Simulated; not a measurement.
# MnAu: spin Hall conductivity from Wannier functions

How well does MnAu turn a charge current into a spin current?

Program: an electronic-structure code. Level of theory: LDA, plane waves, spinors with spin–orbit coupling; Wannier interpolation. Results are calculated unless marked as measured.

## Step 1: The starting structure

It takes space group Pm-3m (No. 221, cubic). The conventional cell has a = 3.208 Å, b = 3.208 Å, c = 3.208 Å, α = 90.00°, β = 90.00°, γ = 90.00°. Nearest to Mn lie 8 Au at 2.78 Å. Au has 8 Mn at 2.78 Å nearest. Farther neighbours are not listed.

Coordinates:

```cif
data_structure
_symmetry_space_group_name_H-M 'P 1'
_symmetry_Int_Tables_number 1
_cell_length_a 3.2078
_cell_length_b 3.2078
_cell_length_c 3.2078
_cell_angle_alpha 90.000
_cell_angle_beta 90.000
_cell_angle_gamma 90.000
_cell_volume 33.01
loop_
_atom_site_label
_atom_site_type_symbol
_atom_site_fract_x
_atom_site_fract_y
_atom_site_fract_z
_atom_site_occupancy
Mn1 Mn 0.50000 0.50000 0.50000 1
Au2 Au 0.00000 0.00000 0.00000 1
```

The cell is taken from the Materials Project. The cell comes from a database of computed structures and need not be a phase that has been made.

## Step 2: SCF on spinors

Anomalous and spin Hall currents need spin–orbit coupling here, so the states are spinors from the start. The run fixes the density and the energy scale for the windows of the Wannier step. With the coupling on, the direction of the moments lowers the symmetry and decides which components may be finite. A path through the zone is solved too, as a test for the model.

Starting order: parallel moments, majority spin along (0.00, 0.00, 1.00).

File input.yaml:

```yaml
crystal:
  lattice:
    - [3.20775807, 0.0, 0.0]
    - [0.0, 3.20775807, 0.0]
    - [0.0, 0.0, 3.20775807]
  atoms:
    - { symbol: Mn, position: [0.5, 0.5, 0.5], spin: 3.5, spin_axis: [0.0, 0.0, 1.0] }
    - { symbol: Au, position: [0.0, 0.0, 0.0] }
kpoints:
  mp_grid: { grid: [7, 7, 7] }
  band_path:
    path:
      - [0.0, 0.0, 0.0]
      - [0.0, 0.5, 0.0]
      - [0.5, 0.5, 0.0]
      - [0.0, 0.0, 0.0]
      - [0.5, 0.5, 0.5]
      - [0.0, 0.5, 0.0]
    npoints: 15
scf:
  occupations: { method: fermi_dirac, width: 0.05 }
  n_extra_bands: 20
  max_iter: 120
hamiltonian:
  xc: lda
  pseudopotentials: { kind: nc_fr }
magnetization:
  noncollinear: true
  spin_orbit: true
basis:
  ecutwfc: 1040.0
output:
  write_bands: true
  eigenvalues: true
checkpoint:
  write: ck
```

On the command line:

```console
$ dft run input.yaml --threads 2 --pin off --max-ram 5120MiB --backend cpu --events-out ev --progress --plain --runs-dir out
```

Log:

```text
Error: no pseudopotential record for Mn at <dir> Nothing was run.
  By this build's list the table `kind: nc_fr`, `accuracy: standard` of `hamiltonian.pseudopotentials` has no Mn in this build's library.
Fix: name a record of your own for Mn alone.
  For LDA this build's library has no other record for Mn that a `kind: nc_fr` deck can take. What follows is what a deck of another `kind` or functional would find; either is another calculation.
  For LDA it has Mn in tables that a scalar-relativistic kind selects in `hamiltonian.pseudopotentials`:
    kind: nc       accuracy: standard or stringent
    kind: paw      source: jth
  For PBE (`xc_functional: pbe` under `hamiltonian.pseudopotentials`) it has Mn under
    kind: nc_fr    accuracy: standard or stringent
    kind: paw_fr   source: dft (records made by j only under `magnetization.spin_orbit: true`) (the limits of `source: dft`: that key's Limitations)
  For PBEsol (`xc_functional: pbesol` under `hamiltonian.pseudopotentials`) it has Mn under
    kind: nc_fr    accuracy: standard or stringent
  To change Mn alone, name a record of the deck's `kind` under `hamiltonian.pseudopotentials.paw`, as `Mn: <path>` (`python -m dft.pseudopotential add <file.upf> <file.paw>` makes one from a UPF file).
  `python` is the interpreter of the environment that holds the engine's wheel, or a checkout's `.venv/bin/python`.
```

Elapsed: 0.06 s, on 2 threads of Intel Xeon Platinum 8488C (Sapphire Rapids), shared host; peak memory 0.084 GiB.

The run ended with an error.

The program's message: “Error: no pseudopotential record for Mn at <dir> Nothing was run.”

## Step 3: Outcome

| Quantity | Value |
| --- | --- |
| Hall conductivities | none obtained |

What this shows: The self-consistent run ended with an error, so no Wannier model was built.

[Logs and program files are shortened in this print: banners, set-up blocks, solver, clock and traceback lines can be left out without a mark of their own.]

[Logs are printed without paths, hosts, clocks, repeated set-up lines and the standing remarks that a program may print on its own settings, such as how far it seeks lower states.]

[Hosts, paths, dates, database ids (printed as entryN), source tags and the programs' standing remarks are cut or masked in the printed files.]

[Where a cell is said to come from a database of computed structures, the database is the Materials Project.]

[Lattice constants of own cells that a recipe calls measured were typed without a cited source.]
